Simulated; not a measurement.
## Preparing SnO2 (P4_2/mnm) as a host crystal

Before any defect goes in: SnO2 (P4_2/mnm) at rest, and how it screens a charge.

Method: plane-wave PAW DFT, PBEsol; relaxation of the host's cell and atoms, in the first sound run; inputs show where later runs differ.

## (1) The structure

It takes space group P4_2/mnm (No. 136, tetragonal). The conventional cell has a = 4.765 Å, b = 4.765 Å, c = 3.207 Å, α = 90.00°, β = 90.00°, γ = 90.00°. Sn has 6 O at 2.06 to 2.07 Å nearest. O has 3 Sn at 2.06 to 2.07 Å nearest. Farther neighbours and most contacts between anions are not listed.

## (2) Host cell relaxation

Cell and atoms are relaxed together, until forces and stress fall under their thresholds.

File cell/input.yaml:

```yaml
crystal:
  lattice:
    - [4.764818, 0.0, 0.0]
    - [0.0, 4.764818, 0.0]
    - [0.0, 0.0, 3.2074998]
  atoms:
    - { symbol: Sn, position: [0.5, 0.5, 0.5] }
    - { symbol: Sn, position: [0.0, 0.0, 0.0] }
    - { symbol: O, position: [0.1940277, 0.8059723, 0.5] }
    - { symbol: O, position: [0.8059723, 0.1940277, 0.5] }
    - { symbol: O, position: [0.3059723, 0.3059723, 0.0] }
    - { symbol: O, position: [0.6940277, 0.6940277, 0.0] }
basis:
  ecutwfc: 420
  xc_grid: 2
hamiltonian:
  xc: pbesol
kpoints:
  mp_grid: { grid: [6, 6, 9] }
scf:
  occupations: { method: fixed }
  max_iter: 100
relax:
  f_tol: 0.005
  max_steps: 60
  cell: {}
output:
  forces: true
  stress: true
checkpoint:
  write: "../cell.run"
  compress: false
  write_wavefunctions: false
  write_every: 100000
```

Started as:

```sh
dft run input.yaml --threads 2 --pin off --max-ram 3768MiB --backend cpu --events-out ev --progress --plain --runs-dir out
```

Numbers of over 12 decimals in the logs are rounded to 6 here.

What it wrote:

```text
[... repeated set-up lines and file paths are left out, and long positions are rounded to six places ...]
Engine: dft, aarch64-unknown-linux-gnu
Pseudopotentials: kind: paw
Pseudopotential: Sn, paw, valence charge 14, recommended cutoff 420 eV (normal), Sn.paw
Pseudopotential: O, paw, valence charge 6, recommended cutoff 420 eV (normal), O.paw
Functional definition: PBEsol
  exchange = pbesol_x
  correlation = pbesol_c
Crystal: 6 atoms, lattice volume = 72.821 Å³
Basis set: ecut = 420 eV, 1435 PW (Γ), exchange–correlation on 64×64×48 points (8 copies of the dense FFT grid, shifted against one another)
Bands: 32, of which v1, the nominal top of the filled ones, is band 26 counted from 1 (25 counted from 0)
Symmetry: 16 space group operations
Space group: P42/mnm (ITA 136), of the structure as read, at distance tolerance 4.2e-5 Å
k-points: 50 of 324
Non-local potential: Sn, projectors of the file, l = 0: 2, l = 1: 2, l = 2: 2, l = 3: 2
Non-local potential: O, projectors of the file, l = 0: 2, l = 1: 2, l = 2: 1
PAW form: soft (Blöchl's): semilocal exchange-correlation on the pseudo side does not see the compensation charge
PAW frozen core: Sn, regenerated for the run's functional, and the local potential with it (the file was generated under x = pbe(κ = 0.804, μ = 0.219515), c = pbe(β = 0.066725))
PAW frozen core: O, regenerated for the run's functional, and the local potential with it (the file was generated under x = pbe(κ = 0.804, μ = 0.219515), c = pbe(β = 0.066725))
PAW one-centre angular grid: Sn, 590 points (default); XC on 64 Gauss nodes
PAW one-centre angular grid: O, 110 points (default); XC on 64 Gauss nodes
Initial density: superposition of atomic densities (neutral atoms: chi_scale 0, normalization atom), corrected by the library's trained network
Initial wavefunctions: pseudopotential atomic-orbital guess
Functional: x = pbesol(κ = 0.804, μ = 0.123457), c = pbesol(β = 0.046)
SCF iter   1: F=—  HF=-14143.109314 eV  |F-HF|=—  |Δ(HF+E_count)|=         —  Δρ=1.61e-2  dr2=1.51e-1  ethr=1.77e-3  ⟨swp⟩=4.5  Hψ=6013  notcnv=0  defer=198
preconditioner: auto → Resta (q_TF=auto, 2.579 Å⁻¹)  ε∞=3.6  [insulator: Δε(μ)=0.812 eV  Ē_g=19.400 eV  n_scr=18 (ndim 8)  ℏωp=31.4 eV  f_vac=0.030  ε∞_Penn≈3.6]
SCF iter   2: F=—  HF=-14143.067237 eV  |F-HF|=—  |Δ(HF+E_count)|=   4.21e-2  Δρ=2.51e-3  dr2=2.18e-3  ethr=2.89e-4  ⟨swp⟩=2.1  Hψ=2567  notcnv=0  defer=200
SCF iter   3: F=—  HF=-14143.067197 eV  |F-HF|=—  |Δ(HF+E_count)|=   3.99e-5  Δρ=1.22e-3  dr2=6.18e-4  ethr=4.19e-6  ⟨swp⟩=2.0  Hψ=2912  notcnv=0  defer=150
automatic band count: iteration 3 solves 31 bands in place of 32: the levels show a gap, and the empty bands left out lie too high to hold charge; the band table lists the bands solved (type scf.n_extra_bands for more)
SCF iter   4: F=—  HF=-14143.067266 eV  |F-HF|=—  |Δ(HF+E_count)|=   6.82e-5  Δρ=4.70e-4  dr2=1.28e-4  ethr=1.19e-6  ⟨swp⟩=1.0  Hψ=1512  notcnv=0  defer=67
SCF iter   5: F=—  HF=-14143.067270 eV  |F-HF|=—  |Δ(HF+E_count)|=   4.65e-6  Δρ=8.86e-5  dr2=6.79e-6  ethr=2.47e-7  ⟨swp⟩=2.9  Hψ=3089  notcnv=0  defer=40
SCF iter   6: F=—  HF=-14143.067241 eV  |F-HF|=—  |Δ(HF+E_count)|=   2.97e-5  Δρ=1.74e-5  dr2=1.49e-7  ethr=1.31e-8  ⟨swp⟩=2.9  Hψ=2782  notcnv=0  defer=38
SCF iter   7: F=-14143.067241 eV  HF=-14143.067241 eV  |F-HF|=2.35e-9  |Δ(HF+E_count)|=   3.75e-8  Δρ=3.22e-6  dr2=7.17e-9  ethr=1.92e-10  ⟨swp⟩=4.9  Hψ=5383  notcnv=0
SCF 1 converged in 7 iterations: F = -14143.067241 eV  dr2 = 7.17e-9
  greatest PAW one-centre occupation: 0.996 electrons in one spin orbital (limit 2), on the Sn atom at site 1 (counted from 0), in its partial waves of l = 2
relax step   1: F+E_penalty+E_count = -14143.06724058 eV  Δ(F+E_penalty+E_count) = +0.000e0 eV  max|allowed force component| = 2.288e-2 eV/Å  Δτ_max = 0.0000 Å  P = +0.610 GPa  Ω = 72.821 Å³  (7 SCF iters, dr2 threshold 1.00e-7 eV, accepted)
[... the SCF cycles and remarks between the steps are left out from here to the last step ...]
relax step   2: F+E_penalty+E_count = -14143.06661809 eV  Δ(F+E_penalty+E_count) = +6.225e-4 eV  max|allowed force component| = 5.690e-3 eV/Å  Δτ_max = 0.0026 Å  P = +0.014 GPa  Ω = 73.025 Å³  energy of the carried Pulay correction = -1.116e-3 eV  (4 SCF iters, dr2 threshold 6.00e-7 eV, accepted)
relax step   3: F+E_penalty+E_count = -14143.06660778 eV  Δ(F+E_penalty+E_count) = +1.031e-5 eV  max|allowed force component| = 4.605e-3 eV/Å  Δτ_max = 0.0008 Å  P = -0.009 GPa  Ω = 73.041 Å³  energy of the carried Pulay correction = -1.207e-3 eV  (3 SCF iters, dr2 threshold 1.01e-7 eV, accepted)
relax step   4: F+E_penalty+E_count = -14143.06660366 eV  Δ(F+E_penalty+E_count) = +4.115e-6 eV  max|allowed force component| = 2.572e-3 eV/Å  Δτ_max = 0.0001 Å  P = -0.003 GPa  Ω = 73.043 Å³  energy of the carried Pulay correction = -1.217e-3 eV  (4 SCF iters, dr2 threshold 1.02e-8 eV, accepted)
Initial wavefunctions: pseudopotential atomic-orbital guess (no wavefunctions were taken with the density)
iter 1 solved again at ethr=2.21e-8 eV; its pass at ethr=3.10e-3 eV (dr2=1.15e-5 eV) is discarded
SCF iter   1: F=—  HF=-14143.067705 eV  |F-HF|=—  |Δ(HF+E_count)|=         —  Δρ=6.40e-5  dr2=1.15e-7  ethr=2.21e-8  ⟨swp⟩=3.8  Hψ=10591  notcnv=0  defer=198
SCF iter   2: F=—  HF=-14143.067673 eV  |F-HF|=—  |Δ(HF+E_count)|=   3.26e-5  Δρ=3.22e-5  dr2=3.01e-8  ethr=2.22e-10  ⟨swp⟩=2.0  Hψ=2314  notcnv=0  defer=197
SCF iter   3: F=—  HF=-14143.067677 eV  |F-HF|=—  |Δ(HF+E_count)|=   4.01e-6  Δρ=5.64e-6  dr2=2.35e-9  ethr=5.80e-11  ⟨swp⟩=2.0  Hψ=2059  notcnv=0  defer=197
SCF iter   4: F=-14143.067677 eV  HF=-14143.067677 eV  |F-HF|=1.75e-10  |Δ(HF+E_count)|=   1.02e-7  Δρ=3.75e-7  dr2=2.55e-11  ethr=1.00e-12  ⟨swp⟩=4.0  Hψ=7252  notcnv=0
SCF 5 converged in 4 iterations: F = -14143.067677 eV  dr2 = 2.55e-11
relax step   5: F+E_penalty+E_count = -14143.06767686 eV  Δ(F+E_penalty+E_count) = -1.073e-3 eV  max|allowed force component| = 2.572e-3 eV/Å  Δτ_max = 0.0000 Å  P = +0.022 GPa  Ω = 73.043 Å³  stress off target by 4.25e-2 GPa  SCF on the basis re-selected at this cell (its energy is not comparable with the rows above)  (4 SCF iters)
basis re-selected at this cell: Δ(F+E_penalty+E_count) = -1.073e-3 eV, ΔP = +0.025 GPa vs the last step (what re-selecting the basis moved, of the pressure what is left beyond the Pulay correction that the steps carried, after the strain that the cell walked [...]
SCF converged after 4 iterations
Free energy (F): -14143.067677 eV
Harris-Foulkes:  -14143.067677 eV  (|F-HF|=1.75e-10)
Internal energy: -14143.067677 eV  (E = F + TS)
E sigma→0 (E₀):  -14143.067677 eV
Fermi energy:    9.089902 eV
--- Per-component energies (eV) ---
  E_band       = -136.272554
  E_kinetic    = 1079.363245
  E_local      = -2894.343506  (includes V_loc(G=0)·N_el)
  E_nonlocal   = 139.012399
  E_hartree    = 1494.767307
  E_xc         = -1043.558699
  E_vxc        = -561.546430  (∫ρ·V_xc dr)
  E_paw        = -8763.195281  (= ΣΔE_a)
  E_vpaw       = -888.302773  (= ΣTr[D̂ρ^β])
  E_aug_tail   = 0.009917  (compensation charges beyond the density's cutoff)
  E_ewald      = -4155.833889
  E_core_change = 0.710831  (= ΣΔE_core)
  E_smearing   = -0.000000  (= −TS)
  E_closure    = 0.000000  (closes the sum)
  Σ components = -14143.067677   (vs F -14143.067677, Δ=0.00e0)
--- Forces (eV/Å), atoms counted from 1 ---
  atom   1  Sn     0.00000000     0.00000000     0.00000000
  atom   2  Sn     0.00000000    -0.00000000     0.00000000
  atom   3  O     -0.00257180     0.00257180     0.00000000
  atom   4  O      0.00257180    -0.00257180     0.00000000
  atom   5  O      0.00257180     0.00257180     0.00000000
  atom   6  O     -0.00257180    -0.00257180     0.00000000
  max |Σ_I F_I| component: 1.73e-18 eV/Å
--- Stress (GPa, compression-positive) ---
        0.042487       0.000000       0.000000
        0.000000       0.042487       0.000000
        0.000000       0.000000      -0.018821
  P = ⅓ Tr σ = 0.0221 GPa (0.221 kbar)
--- Relaxed structure (4 steps of the walk, 4 accepted, 1 SCFs on fresh bases) ---
  F+E_penalty+E_count = -14143.06767686 eV   max|allowed force component| = 2.572e-3 eV/Å   (the final SCF, on the basis selected at the relaxed cell)
  cell:  # Å, volume = 73.0431 Å³
    - [4.768401, 0.0, 0.0]
    - [0.0, 4.768401, 0.0]
    - [0.0, 0.0, 3.212428]
  atoms:
    - { symbol: Sn, position: [0.500000, 0.500000, 0.500000] }
    - { symbol: Sn, position: [0, 0, 0.0] }
    - { symbol: O, position: [0.193746, 0.806254, 0.500000] }
    - { symbol: O, position: [0.806254, 0.193746, 0.500000] }
    - { symbol: O, position: [0.306254, 0.306254, 0.0] }
    - { symbol: O, position: [0.693746, 0.693746, 0.0] }
```

Elapsed: 11 s, on 2 threads of Arm Neoverse V2, shared host; peak memory 0.39 GiB.

Relaxation path:

```csv
step,energy less that of the first step (eV),largest force component (eV/Å),pressure (GPa),volume (Å³)
1,0.0000,0.0229,0.61,72.82
2,0.0006,0.0057,0.01,73.02
3,0.0006,0.0046,-0.01,73.04
4,0.0006,0.0026,0.00,73.04
5*,-0.0004,0.0026,0.02,73.04
```

Relaxation steps marked * repeat the geometry before them on a plane-wave basis chosen anew for their cell, so energy and pressure can jump there.

The run keeps the 16 symmetry operations that it works with, so distortions that break them were not tested.

```csv
"conventional cell, symmetrised",before,after,change
a (Å),4.765,4.768,+0.1 %
b (Å),4.765,4.768,+0.1 %
c (Å),3.207,3.212,+0.2 %
volume (Å³/atom),12.14,12.17,+0.3 %
```

The relaxed structure:

```xyz
6
Lattice="4.7684 0.0000 0.0000 0.0000 4.7684 0.0000 0.0000 0.0000 3.2124" Properties=species:S:1:pos:R:3 pbc="T T T"
Sn    2.3842    2.3842    1.6062
Sn    0.0000    0.0000    0.0000
O     0.9239    3.8445    1.6062
O     3.8445    0.9239    1.6062
O     1.4603    1.4603    0.0000
O     3.3081    3.3081    0.0000
```

This step gave:

| Property | Result |
| --- | --- |
| pressure | 0.02205 GPa |

The cell grew by 0.3 % in volume.

## (3) Dielectric tensors of the host

The response to a uniform electric field gives the electronic dielectric tensor.

This step: plane-wave PAW DFPT, PBEsol; dielectric tensors, Born charges and zone-centre modes of the host.

File eps/input.yaml:

```yaml
crystal:
  lattice:
    - [4.7684009418, 0.0, 0.0]
    - [0.0, 4.7684009418, 0.0]
    - [0.0, 0.0, 3.2124282198]
  atoms:
    - { symbol: Sn, position: [0.5, 0.5, 0.5] }
    - { symbol: Sn, position: [0.0, 0.0, 0.0] }
    - { symbol: O, position: [0.1937458304, 0.8062541696, 0.5] }
    - { symbol: O, position: [0.8062541696, 0.1937458304, 0.5] }
    - { symbol: O, position: [0.3062541696, 0.3062541696, 0.0] }
    - { symbol: O, position: [0.6937458304, 0.6937458304, 0.0] }
basis:
  ecutwfc: 420
hamiltonian:
  xc: pbesol
kpoints:
  mp_grid: { grid: [5, 5, 7] }
scf:
  occupations: { method: fixed }
  max_iter: 100
phonons:
  method: dfpt
  dielectric: true
  rigid_motions: translations
```

What it wrote:

```text
[...]
Crystal: 6 atoms, lattice volume = 73.043 Å³
Basis set: ecut = 420 eV, 1435 PW (Γ), exchange–correlation on 64×64×48 points (8 copies of the dense FFT grid, shifted against one another)
Bands: 32, of which v1, the nominal top of the filled ones, is band 26 counted from 1 (25 counted from 0)
[... 1 set-up line as in the run before ...]
k-points: 88 of 175 (irreducible under 1 space group operation, time reversal used)
[...]
SCF iter   1: F=—  HF=-14143.109908 eV  |F-HF|=—  |Δ(HF+E_count)|=         —  Δρ=1.61e-2  dr2=1.51e-1  ethr=1.77e-3  ⟨swp⟩=4.4  Hψ=10634  notcnv=0  defer=350
[...]
SCF iter   9: F=-14143.067618 eV  HF=-14143.067618 eV  |F-HF|=7.28e-12  |Δ(HF+E_count)|=  2.73e-11  Δρ=6.32e-8  dr2=3.94e-12  ethr=1.00e-12  ⟨swp⟩=12.8  Hψ=18023  notcnv=0
SCF 1 converged in 9 iterations: F = -14143.067618 eV  dr2 = 3.94e-12
[...]
NSCF: frozen V_eff on 7 k-points
DFPT response loops at Γ: preconditioner auto → Resta (q_TF=auto, 2.578 Å⁻¹)  ε∞=8.1 (no band partly filled); β = 1.00, the filter's whole step (`scf.mixing.beta` (0.50) is not read by the response loops at its default; [...]
── the response to a field inside a basis, on 8×8×12 k-points: an SCF that follows is theirs, and a resumed run solves both again ──
Bands: 27, of which v1, the nominal top of the filled ones, is band 26 counted from 1 (25 counted from 0)
k-points: 60 of 768
[...]
Eigensolver: Dense (60 Hₖ)
SCF iter   1: F=—  HF=-14143.032661 eV  |F-HF|=—  |Δ(HF+E_count)|=         —  Δρ=4.61e-4  dr2=3.35e-5  ethr=1.00e-1
[...]
SCF iter   4: F=-14143.032656 eV  HF=-14143.032656 eV  |F-HF|=1.28e-8  |Δ(HF+E_count)|=   3.85e-8  Δρ=6.58e-6  dr2=3.42e-8  ethr=1.75e-9
SCF 1 converged in 4 iterations: F = -14143.032656 eV  dr2 = 3.42e-8
[...]
WARN: field response: ε∞ stands inside a basis, on 8×8×12 points; [...]
SCF converged after 9 iterations
Free energy (F): -14143.067618 eV
[...]
Internal energy: -14143.067618 eV  (E = F + TS)
E sigma→0 (E₀):  -14143.067618 eV
Fermi energy:    9.090080 eV
[...]
--- Band table (eV; the first three rows and the last of 88) ---
[...]
[... further k-points left out ...]
--- Phonons (Γ-DFPT): 4 representative perturbations + reference, on 88 of 175 k-points (Σ response iterations 14) ---
  k mesh reduced under 1 symmetry operation, with k and −k counted as one. Each operation leaves every solved perturbation unchanged. A smaller set is not considered because the run solves the response to a homogeneous field
  ASR residual: 2.424e-5 → 0.000e0 eV/Å²; symmetrization residual: 5.895e-6 eV/Å²
  ASR residual per site (eV/Å²): 2.42e-5 2.42e-5 1.16e-5 1.16e-5 1.16e-5 1.16e-5
  Γ frequencies (cm⁻¹): 0.00 0.00 0.00 103.77 143.27 219.68 219.68 271.69 271.69 341.97 447.60 453.96 453.96 545.11 576.00 576.00 607.89 733.21
  ε∞ (high-frequency dielectric tensor):
        4.594096     0.000000     0.000000
        0.000000     4.594096     0.000000
        0.000000     0.000000     4.901033
  ε⁰ (static dielectric tensor: ions relaxed, cell fixed):
       13.485519    -0.000000     0.000000
       -0.000000    13.485519     0.000000
        0.000000     0.000000    10.423573
  ε⁰ − ε∞ (ionic part):
        8.891423    -0.000000     0.000000
       -0.000000     8.891423     0.000000
        0.000000     0.000000     5.522540
  softest optical mode at Γ: 103.77 cm⁻¹; the repairs (sum rule, projections) moved no ω² at Γ by more than (1.43 cm⁻¹)²
  Born effective charges Z* (e; rows j = field, columns β = displacement):
    site 0:
         4.13814   -0.49338    0.00000
        -0.49338    4.13814    0.00000
         0.00000    0.00000    4.54942
    site 1:
         4.13814    0.49338    0.00000
         0.49338    4.13814    0.00000
         0.00000    0.00000    4.54942
    site 2:
        -2.06907    0.76198    0.00000
         0.76198   -2.06907    0.00000
         0.00000    0.00000   -2.27471
    site 3:
        -2.06907    0.76198    0.00000
         0.76198   -2.06907    0.00000
         0.00000    0.00000   -2.27471
    site 4:
        -2.06907   -0.76198    0.00000
        -0.76198   -2.06907    0.00000
         0.00000    0.00000   -2.27471
    site 5:
        -2.06907   -0.76198    0.00000
        -0.76198   -2.06907    0.00000
         0.00000    0.00000   -2.27471
  Z* charge neutrality: 9.597e-3 e pre-enforcement
  solved inside a basis spanned on kpoints, on 8×8×12 k-points, its susceptibility summed on 10×10×14: ε∞ is read to err by 2.3e-2, Z* by 3.1e-2 e (field_mesh: kpoints solves on kpoints); Z* is corrected for what the basis lacks
  optical modes at Γ without the LO–TO term, one row a degenerate level:
      ω (cm⁻¹)  modes    IR ((D/Å)²/amu)
        103.77      1             0.0000
        143.27      1             0.0000
        219.68      2            19.6878
        271.69      2             4.8095
        341.97      1             0.0000
        447.60      1            37.8906
        453.96      2             0.0000
        545.11      1             0.0000
        576.00      2            45.0889
        607.89      1             0.0000
        733.21      1             0.0000
  optical modes at Γ + LO–TO along q̂ = [1.0000, 0.0000, 0.0000]:
      ω (cm⁻¹)  modes    IR ((D/Å)²/amu)
        103.77      1             0.0000
        143.27      1             0.0000
        219.68      1             9.8439
        257.04      1             0.3464
        271.69      1             2.4047
        322.48      1             3.9645
        341.97      1             0.0000
        447.60      1            37.8906
        453.96      2             0.0000
        545.11      1             0.0000
        576.00      1            22.5444
        607.89      1             0.0000
        710.58      1            30.4822
        733.21      1             0.0000
  optical modes at Γ + LO–TO along q̂ = [0.0000, 1.0000, 0.0000]:
      ω (cm⁻¹)  modes    IR ((D/Å)²/amu)
        103.77      1             0.0000
        143.27      1             0.0000
        219.68      1             9.8439
        257.04      1             0.3464
        271.69      1             2.4047
        322.48      1             3.9645
        341.97      1             0.0000
        447.60      1            37.8906
        453.96      2             0.0000
        545.11      1             0.0000
        576.00      1            22.5444
        607.89      1             0.0000
        710.58      1            30.4822
        733.21      1             0.0000
  optical modes at Γ + LO–TO along q̂ = [0.0000, 0.0000, 1.0000]:
      ω (cm⁻¹)  modes    IR ((D/Å)²/amu)
        103.77      1             0.0000
        143.27      1             0.0000
        219.68      2            19.6878
        271.69      2             4.8095
        341.97      1             0.0000
        453.96      2             0.0000
        545.11      1             0.0000
        576.00      2            45.0889
        607.89      1             0.0000
        652.76      1            37.8906
        733.21      1             0.0000
```

The job ended after 2.2 min (2 threads; peak memory 1.1 GiB).

Electronic dielectric tensor:

```
4.59 0.00 0.00
0.00 4.59 0.00
0.00 0.00 4.90
```

Static dielectric tensor:

```
13.49  0.00  0.00
 0.00 13.49  0.00
 0.00  0.00 10.42
```

The principal values of the electronic dielectric tensor are 4.59, 4.59 and 4.90. The principal values of the static dielectric tensor are 10.42, 13.49 and 13.49.

## (4) Results

| Item | Value |
| --- | --- |
| primitive cell vectors, lengths | 4.768, 4.768, 3.212 Å |
| electronic dielectric constant | principal values (4.59, 4.59, 4.90) |
| static dielectric constant | principal values (10.42, 13.49, 13.49) |
| gap on the k-mesh of the response run (PBEsol) | 0.92 eV |

What this shows: The k-mesh can miss the band edges, so this gap is an upper bound at this level. All at zero temperature.

[Logs are printed without paths, hosts, clocks, repeated set-up lines and the standing remarks that a program may print on its own settings, such as how far it seeks lower states.]

[Hosts, paths, dates, database ids (printed as entryN), source tags and the programs' standing remarks are cut or masked in the printed files.]

[Runs of the host that timed out are not shown.]

[For some hosts the program warned that the k-mesh of the response run may be too coarse for force constants and the static dielectric constant; such warnings are not always shown.]
